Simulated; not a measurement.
# Magnetic state of CePRuO from several starts

Aim: find out whether CePRuO carries moments, and which collinear order costs least.

Program: an electronic-structure code. Level of theory: PBE with U = 6 eV on Ce f; plane-wave spin-polarised DFT, collinear, default PAW files, self-consistent single point. Results are calculated unless marked as measured.

The experiments to compare with:

For CeRuPO, tetragonal ZrCuSiAs type (Sn-flux single crystal, 2 K), “Single crystal growth and anisotropy of CeRuPO” (2007, arxiv:0709.4144) gives, by SQUID magnetization hysteresis loop: moment (spontaneous moment along c) 0.3 μB [bulk spontaneous magnetization from hysteresis loop, below the 0.43 muB saturation value].

In doubt: a part-filled 4f shell, where there is one, can sit in one of many states, so energies may not be the lowest and differences between runs may mislead.

## Step 1: The structure

It takes space group P4/nmm (No. 129, tetragonal). The conventional cell has a = 4.021 Å, b = 4.021 Å, c = 8.019 Å, α = 90.00°, β = 90.00°, γ = 90.00°. Nearest to Ce lie 4 O at 2.35 Å. P has 4 Ru at 2.33 Å nearest. Nearest to Ru lie 4 P at 2.33 Å. O has 4 Ce at 2.35 Å nearest. Farther neighbours and most contacts between anions are not listed.

As a file:

```cif
data_structure
_symmetry_space_group_name_H-M 'P 1'
_symmetry_Int_Tables_number 1
_cell_length_a 4.0209
_cell_length_b 4.0209
_cell_length_c 8.0192
_cell_angle_alpha 90.000
_cell_angle_beta 90.000
_cell_angle_gamma 90.000
_cell_volume 129.65
loop_
_atom_site_label
_atom_site_type_symbol
_atom_site_fract_x
_atom_site_fract_y
_atom_site_fract_z
_atom_site_occupancy
Ce1 Ce 0.00000 0.50000 0.84906 1
Ce2 Ce 0.50000 0.00000 0.15094 1
P3 P 0.50000 0.00000 0.64705 1
P4 P 0.00000 0.50000 0.35295 1
Ru5 Ru 0.00000 0.00000 0.50000 1
Ru6 Ru 0.50000 0.50000 0.50000 1
O7 O 0.50000 0.50000 0.00000 1
O8 O 0.00000 0.00000 0.00000 1
```

## Step 2: Order 1, typed as ferro ++

The density is converged from the given moments; the state reached depends on that start.

All moments start parallel, the simplest order.

The input, input.yaml:

```yaml
crystal:
  lattice:
    - [4.020868, 0.0, 0.0]
    - [0.0, 4.020868, 0.0]
    - [0.0, 0.0, 8.019212]
  atoms:
    - { symbol: Ce, position: [0.0, 0.5, 0.849063], spin: 1.0 }
    - { symbol: Ce, position: [0.5, 0.0, 0.150937], spin: 1.0 }
    - { symbol: P, position: [0.5, 0.0, 0.64705] }
    - { symbol: P, position: [0.0, 0.5, 0.35295] }
    - { symbol: Ru, position: [0.0, 0.0, 0.5] }
    - { symbol: Ru, position: [0.5, 0.5, 0.5] }
    - { symbol: O, position: [0.5, 0.5, 0.0] }
    - { symbol: O, position: [0.0, 0.0, 0.0] }
magnetization:
  spin_polarized: true
kpoints:
  mp_grid: { grid: [8, 8, 4] }
hamiltonian:
  xc: pbe
  hubbard: { sites: [{ species: Ce, l: f, u_eff: 6.0 }] }
scf:
  occupations: { method: fermi_dirac, width: 0.05 }
checkpoint:
  write: ground.run
  compress: false
  write_wavefunctions: false
  write_every: 100000
```

Run with:

```sh
dft run input.yaml --threads 4 --pin off --max-ram 8192MiB --backend cpu --events-out ev --progress --plain --runs-dir out
```

Numbers of over 12 decimals in the logs are rounded to 6 here.

Output:

```text
Ce: projections on atomic orbitals take those of the free atom [Kr 4d10] 4f1 5s2 5p6 5d1 6s2, of charge +0.00 (hamiltonian.pseudopotentials.projection_atoms); the dataset's partial waves leave at most 1.4e-5 of an orbital's norm unspanned inside its sphere
P: projections on atomic orbitals take those of the free atom [Ne] 3s2 3p3, of charge +0.00 (hamiltonian.pseudopotentials.projection_atoms); the dataset's partial waves leave at most 1.0e-7 of an orbital's norm unspanned inside its sphere
Ru: projections on atomic orbitals take those of the free atom [Ar 3d10] 4s2 4p6 4d7 5s1, of charge +0.00 (hamiltonian.pseudopotentials.projection_atoms); the dataset's partial waves leave at most 8.1e-6 of an orbital's norm unspanned inside its sphere
O: projections on atomic orbitals take those of the free atom [He] 2s2 2p4, of charge +0.00 (hamiltonian.pseudopotentials.projection_atoms); the dataset's partial waves leave at most 1.9e-8 of an orbital's norm unspanned inside its sphere
band count auto-derived: 58 (N_el = 78.0; filled up to band 39; 48 by the electrons, moments and atoms)
Engine: dft, aarch64-unknown-linux-gnu
Pseudopotentials: kind: paw
Pseudopotential: Ce, paw, valence charge 12, recommended cutoff 420 eV (normal), Ce.paw
Pseudopotential: P, paw, valence charge 5, recommended cutoff 420 eV (normal), P.paw
Pseudopotential: Ru, paw, valence charge 16, recommended cutoff 420 eV (normal), Ru.paw
Pseudopotential: O, paw, valence charge 6, recommended cutoff 420 eV (normal), O.paw
Functional definition: PBE
  parameter kappa = 0.804
  parameter beta = 0.066725
  exchange = pbe_x(kappa = kappa, mu = beta*pi^2/3)
  correlation = pbe_c(beta = beta)
Crystal: 8 atoms, lattice volume = 129.650 Å³
Basis set: ecut = 420 eV, 2539 PW (Γ)
Bands: 65, of which v1, the nominal top of the filled ones, is band 39 counted from 1 (38 counted from 0)
Symmetry: 16 space group operations
Space group: P4/nmm (ITA 129), of the structure as read, at distance tolerance 5.1e-5 Å
Magnetic group: BNS 129.411 (UNI 1071), of the structure as read, at distance tolerance 5.1e-5 Å
k-points: 45 of 256
Non-local potential: Ce, projectors of the file, l = 0: 3, l = 1: 2, l = 2: 2, l = 3: 3
Non-local potential: P, projectors of the file, l = 0: 2, l = 1: 2, l = 2: 2
Non-local potential: Ru, projectors of the file, l = 0: 3, l = 1: 2, l = 2: 2, l = 3: 1
Non-local potential: O, projectors of the file, l = 0: 2, l = 1: 2, l = 2: 1
PAW form: soft (Blöchl's): semilocal exchange-correlation on the pseudo side does not see the compensation charge
PAW one-centre angular grid: Ce, 590 points (default); XC on 64 Gauss nodes
PAW one-centre angular grid: P, 110 points (default); XC on 64 Gauss nodes
PAW one-centre angular grid: Ru, 590 points (default); XC on 64 Gauss nodes
PAW one-centre angular grid: O, 110 points (default); XC on 64 Gauss nodes
Initial density: superposition of atomic densities (chi_scale 0.1, normalization cell, long waves kept (reshape's long-wave potential 0.37 eV rms))
Initial wavefunctions: pseudopotential atomic-orbital guess
Functional: x = pbe(κ = 0.804, μ = 0.219515), c = pbe(β = 0.066725)
SCF iter   1: F=—  HF=-27567.192207 eV  |F-HF|=—  |Δ(HF+E_count)|=         —  Δρ=8.12e-2 (↑4.41e-2 ↓8.12e-2)  dr2=1.36e1  dr2_m=9.18e-1  M=1.717 μB ∫|m|=1.951 μB  β_m=0.30  ethr=3.10e-3  ⟨swp⟩=6.3  Hψ=25190  notcnv=0  defer=144
preconditioner: auto → Kerker (q_TF=auto, 2.507 Å⁻¹)  [metal: Δε(μ)=0.029 eV  Ē_g=11.857 eV  σ=0.050 eV  W_gap=0.14  n_scr=38 (ndim 8)  ℏωp=24.8 eV  f_vac=0.001  D(μ)=1.70/eV (n_scr^D=2)]
spin=Collinear: Kerker preconditioning applied to the charge; magnetization (m = ρ↑ − ρ↓) channel mixes plain (no charge-response kernel on spin).
SCF iter   2: F=—  HF=-27565.270490 eV  |F-HF|=—  |Δ(HF+E_count)|=    1.92e0  Δρ=5.67e-2 (↑2.57e-2 ↓5.67e-2)  dr2=6.49e0  dr2_m=5.39e-1  M=1.878 μB ∫|m|=1.993 μB  β_m=0.53  ethr=3.10e-3  ⟨swp⟩=3.1  Hψ=10881  notcnv=0  defer=2
SCF iter   3: F=—  HF=-27564.227022 eV  |F-HF|=—  |Δ(HF+E_count)|=    1.04e0  Δρ=1.50e-2 (↑1.03e-2 ↓1.50e-2)  dr2=2.61e0  dr2_m=3.88e-2  M=1.969 μB ∫|m|=2.032 μB  β_m=0.59  ethr=3.10e-3  ⟨swp⟩=3.1  Hψ=14793  notcnv=0  defer=1
SCF iter   4: F=—  HF=-27563.984464 eV  |F-HF|=—  |Δ(HF+E_count)|=   2.43e-1  Δρ=5.00e-3 (↑4.92e-3 ↓5.00e-3)  dr2=8.56e-1  dr2_m=6.07e-4  M=1.974 μB ∫|m|=2.019 μB  β_m=0.71  ethr=3.10e-3  ⟨swp⟩=3.0  Hψ=8590  notcnv=0  defer=2
SCF iter   5: F=—  HF=-27563.875446 eV  |F-HF|=—  |Δ(HF+E_count)|=   1.09e-1  Δρ=4.72e-3 (↑3.95e-3 ↓4.72e-3)  dr2=4.55e-1  dr2_m=1.75e-3  M=1.975 μB ∫|m|=2.013 μB  β_m=0.73  ethr=1.10e-3  ⟨swp⟩=3.0  Hψ=8298  notcnv=0  defer=1
SCF iter   6: F=—  HF=-27563.824867 eV  |F-HF|=—  |Δ(HF+E_count)|=   5.06e-2  Δρ=1.58e-3 (↑1.58e-3 ↓1.42e-3)  dr2=2.70e-2  dr2_m=4.54e-5  M=1.982 μB ∫|m|=2.016 μB  β_m=0.83  ethr=5.83e-4  ⟨swp⟩=3.1  Hψ=9069  notcnv=0  defer=1
SCF iter   7: F=—  HF=-27563.847719 eV  |F-HF|=—  |Δ(HF+E_count)|=   2.29e-2  Δρ=9.97e-4 (↑9.97e-4 ↓5.63e-4)  dr2=6.28e-3  dr2_m=1.88e-4  M=1.986 μB ∫|m|=2.046 μB  β_m=0.91  ethr=3.46e-5  ⟨swp⟩=2.4  Hψ=10047  notcnv=0
SCF iter   8: F=—  HF=-27563.850766 eV  |F-HF|=—  |Δ(HF+E_count)|=   3.05e-3  Δρ=3.92e-4 (↑3.92e-4 ↓2.06e-4)  dr2=6.82e-4  dr2_m=3.27e-5  M=1.987 μB ∫|m|=2.070 μB  β_m=0.96  ethr=8.06e-6  ⟨swp⟩=2.2  Hψ=9863  notcnv=0
SCF iter   9: F=—  HF=-27563.850712 eV  |F-HF|=—  |Δ(HF+E_count)|=   5.42e-5  Δρ=8.21e-5 (↑8.21e-5 ↓7.08e-5)  dr2=3.15e-5  dr2_m=7.42e-7  M=1.986 μB ∫|m|=2.076 μB  β_m=0.98  ethr=8.74e-7  ⟨swp⟩=2.1  Hψ=10413  notcnv=0
Symmetry: 8 space group operations
k-points: 75 of 256
Initial density: handed on by an earlier stage of this run
SCF iter   1: F=—  HF=-27563.912698 eV  |F-HF|=—  |Δ(HF+E_count)|=         —  Δρ=1.66e-2 (↑1.66e-2 ↓6.28e-4)  dr2=7.18e-2  dr2_m=8.71e-2  M=1.971 μB ∫|m|=2.133 μB  ethr=1.28e-6  ⟨swp⟩=8.8  Hψ=55204  notcnv=0  defer=1251
iteration 1: the SCF starts in the orbital order of the open f shells that the search before it chose, by its bands or by converging an SCF in each of two, with that order's moments; the next order that was found lies 0.5 meV higher
preconditioner: auto → Kerker (q_TF=auto, 2.507 Å⁻¹)  [metal: Δε(μ)=0.004 eV  Ē_g=10.898 eV  σ=0.050 eV  W_gap=0.02  n_scr=38 (ndim 8)  ℏωp=24.8 eV  f_vac=0.002  D(μ)=3.28/eV (n_scr^D=16)]
spin=Collinear: Kerker preconditioning applied to the charge; magnetization (m = ρ↑ − ρ↓) channel mixes plain (no charge-response kernel on spin).
SCF iter   2: F=—  HF=-27563.924555 eV  |F-HF|=—  |Δ(HF+E_count)|=         —  Δρ=9.56e-4 (↑7.47e-4 ↓9.56e-4)  dr2=1.83e-3  dr2_m=3.66e-4  M=1.967 μB ∫|m|=2.149 μB  β_m=0.30  ethr=1.28e-6  ⟨swp⟩=4.3  Hψ=29703  notcnv=0
Mixer restart at iter 2: flushing history
SCF iter   3: F=—  HF=-27563.924515 eV  |F-HF|=—  |Δ(HF+E_count)|=   3.97e-5  Δρ=6.86e-4 (↑4.11e-4 ↓6.86e-4)  dr2=5.68e-4  dr2_m=2.08e-4  M=1.967 μB ∫|m|=2.150 μB  β_m=0.50  ethr=1.28e-6  ⟨swp⟩=2.0  Hψ=11684  notcnv=0
SCF iter   4: F=—  HF=-27563.924677 eV  |F-HF|=—  |Δ(HF+E_count)|=   1.62e-4  Δρ=2.53e-4 (↑1.40e-4 ↓2.53e-4)  dr2=9.48e-5  dr2_m=3.07e-5  M=1.965 μB ∫|m|=2.151 μB  β_m=0.63  ethr=7.28e-7  ⟨swp⟩=2.0  Hψ=13159  notcnv=0  defer=4
SCF iter   5: F=—  HF=-27563.924707 eV  |F-HF|=—  |Δ(HF+E_count)|=   2.93e-5  Δρ=4.23e-5 (↑3.39e-5 ↓4.23e-5)  dr2=1.30e-5  dr2_m=5.00e-7  M=1.964 μB ∫|m|=2.153 μB  β_m=0.82  ethr=1.22e-7  ⟨swp⟩=2.0  Hψ=14323  notcnv=0  defer=5
SCF iter   6: F=—  HF=-27563.924707 eV  |F-HF|=—  |Δ(HF+E_count)|=   1.78e-7  Δρ=2.46e-5 (↑2.46e-5 ↓2.07e-5)  dr2=9.33e-6  dr2_m=5.37e-8  M=1.964 μB ∫|m|=2.153 μB  β_m=0.80  ethr=1.66e-8  ⟨swp⟩=2.4  Hψ=13201  notcnv=0  defer=3
SCF iter   7: F=—  HF=-27563.924706 eV  |F-HF|=—  |Δ(HF+E_count)|=   4.25e-7  Δρ=1.02e-5 (↑1.02e-5 ↓9.31e-6)  dr2=1.10e-6  dr2_m=4.71e-8  M=1.964 μB ∫|m|=2.153 μB  β_m=0.90  ethr=1.20e-8  ⟨swp⟩=1.4  Hψ=9810  notcnv=0  defer=1
SCF iter   8: F=—  HF=-27563.924707 eV  |F-HF|=—  |Δ(HF+E_count)|=   4.89e-7  Δρ=5.52e-6 (↑5.52e-6 ↓5.42e-6)  dr2=1.41e-7  dr2_m=1.48e-8  M=1.964 μB ∫|m|=2.153 μB  β_m=0.95  ethr=1.42e-9  ⟨swp⟩=2.1  Hψ=14136  notcnv=0
SCF iter   9: F=-27563.924707 eV  HF=-27563.924707 eV  |F-HF|=1.37e-8  |Δ(HF+E_count)|=   3.64e-7  Δρ=4.02e-6 (↑4.02e-6 ↓1.82e-6)  dr2=5.01e-8  dr2_m=5.09e-9  M=1.964 μB ∫|m|=2.153 μB  ethr=1.28e-10  ⟨swp⟩=3.5  Hψ=36134  notcnv=0
SCF 1 converged in 9 iterations: F = -27563.924707 eV  dr2 = 5.01e-8
  greatest PAW one-centre occupation: 0.998 electrons in one spin orbital (limit 2), on the Ru atom at site 5 (counted from 0), in its partial waves of l = 0
SCF converged after 18 iterations (9 of them in the search for the orbital order of the open f shells)
Magnetization: 1.9636 μB (39.9818 up, 38.0182 down)
Absolute magnetization: 2.1164 μB (∫|ρ↑−ρ↓|, with the PAW one-centre terms)
Spin contamination: 0.0887 ħ² per cell (⟨S²⟩ above its minimum at these occupations)
Per-site moments (μB) at R_I (Å): [(0.919743, 0.968005), (0.919743, 0.968005), (-0.00397083, 0.961436), (-0.00397083, 0.961436), (-0.010059, 0.961436), (-0.010059, 0.961436), (-0.010588, 0.968005), (-0.010588, 0.968005)]
Free energy (F): -27563.924707 eV
Harris-Foulkes:  -27563.924707 eV  (|F-HF|=1.37e-8)
Internal energy: -27563.902627 eV  (E = F + TS)
E sigma→0 (E₀):  -27563.913667 eV
Entropy (-TS):   -0.022080 eV (-2.760 meV/atom)
Fermi energy:    14.386660 eV
--- Per-component energies (eV) ---
  E_band       = -237.064801
  E_kinetic    = 2276.186941
  E_local      = -5808.374839  (includes V_loc(G=0)·N_el)
  E_nonlocal   = 774.942624
  E_hartree    = 2139.661971
  E_xc         = -1104.295314
  E_vxc        = -1291.983215  (∫ρ·V_xc dr)
  E_hubbard    = 0.894923  (on-site DFT+U / exact-exchange correction)
  E_vhub       = -4.980389  (the Hubbard potential's part of the band-sum identity)
  E_paw        = -19337.403429  (= ΣΔE_a)
  E_vpaw       = -462.176976  (= ΣTr[D̂ρ^β])
  E_aug_tail   = 0.004500  (compensation charges beyond the density's cutoff)
  E_ewald      = -6505.520004
  E_smearing   = -0.022080  (= −TS)
  E_closure    = 0.000000  (closes the sum)
  Σ components = -27563.924707   (vs F -27563.924707, Δ=0.00e0)
--- Band table (eV; the first three rows and the last of 150) ---
  k-point 0 ↑: bands = [... 35 lower, 13.3054, 14.2725, 14.3166, 14.6930, 14.7482, 15.9394, 15.9728, 17.6040, ... 22 higher]
  k-point 1 ↑: bands = [... 35 lower, 13.2071, 14.2693, 14.3814, 14.6966, 14.8161, 15.8127, 15.9728, 16.9521, ... 22 higher]
  k-point 2 ↑: bands = [... 35 lower, 13.2451, 14.2645, 14.4507, 14.7015, 14.8794, 15.6961, 15.9728, 16.5781, ... 22 higher]
  k-point 74 ↓: bands = [... 35 lower, 12.5854, 13.5819, 13.5819, 13.7127, 13.7127, 16.1997, 16.1997, 18.8952, ... 22 higher]
Occupation matrices written to <dir>
```

Elapsed: 87 s, on 4 threads of Arm Neoverse V1, shared host; peak memory 1.3 GiB.

Reading the cycles: dr2 is the Hartree energy of the density residual (eV), the measure of convergence; HF is the Harris–Foulkes estimate of the energy, which meets the free energy F at convergence.

Site moment by atom:

| atom | site moment (μB) |
| --- | --- |
| Ce1 | 0.920 |
| Ce2 | 0.920 |
| P3 | -0.004 |
| P4 | -0.004 |
| Ru5 | -0.010 |
| Ru6 | -0.010 |
| O7 | -0.011 |
| O8 | -0.011 |

The run ends ferromagnetic, with moments up to 0.920 μB.

(Part 1 of 4 ends here.)

[Logs and program files are shortened in this print: banners, set-up blocks, solver, clock and traceback lines can be left out without a mark of their own.]

[Logs are printed without paths, hosts, clocks, repeated set-up lines and the standing remarks that a program may print on its own settings, such as how far it seeks lower states.]

[Hosts, paths, dates, database ids (printed as entryN), source tags and the programs' standing remarks are cut or masked in the printed files.]

[Where a cell is said to come from a database of computed structures, the database is the Materials Project.]
